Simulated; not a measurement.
Entries from a set of simulations; values are calculated unless marked as measured.

```
CoSi2 (Fm-3m): converging λ and the resistivity
1.0
     0.00000    2.67982    2.67982
     2.67982    0.00000    2.67982
     2.67982    2.67982    0.00000
Co Si
1 2
Direct
  0.00000 0.00000 0.00000
  0.25000 0.25000 0.25000
  0.75000 0.75000 0.75000
# method: DFT PBE, scalar-relativistic, plane waves, PAW
# program: unnamed code
# settings of one run: cutoff 420 eV, 10×10×10 k-mesh, Methfessel-Paxton occupations, smearing width 0.2 eV, 12×12×12 scattering mesh, 2×2×2 q-mesh
# cost: 16 runs, 18 min in all on 8 threads of Arm Neoverse N1, shared host (the runs of this entry)
# notes: This run has no spin polarisation, although Co can carry a moment. By the run’s own test, which takes the component that moves most, the resistivity at 300 K moves by 8 % between its two finest scattering meshes, so it is not converged. In the run quoted no mode is imaginary at the wavevectors of the 2×2×2 mesh; another run of the session found or stopped at an imaginary mode. Only scattering by harmonic phonons counts; impurities, grain boundaries and thermal expansion are left out.
# run: PBE, q 2×2×2, k 10×10×10, scattering 12×12×12 (k mesh 10×10×10)
# coupling constant λ: 0.402
# log mean phonon energy ħω_log: 25.8 meV
# states at the Fermi level: 0.523 states/eV/spin/cell
# resistivity at 300 K: 10.8 μΩ cm
# Drude plasma energy: 6.20 eV
# resistivity times mean free path: 9.62 × 10⁻¹⁶ Ω m²
# Hall coefficient at 300 K: 21 × 10⁻¹¹ m³/C
# change between its two finest scattering meshes: λ 1 %, resistivity at 300 K 8 %
# time of that run: 1.7 min
```

[Logs are printed without paths, hosts, clocks, repeated set-up lines and the standing remarks that a program may print on its own settings, such as how far it seeks lower states.]

[Hosts, paths, dates, database ids (printed as entryN), source tags and the programs' standing remarks are cut or masked in the printed files.]
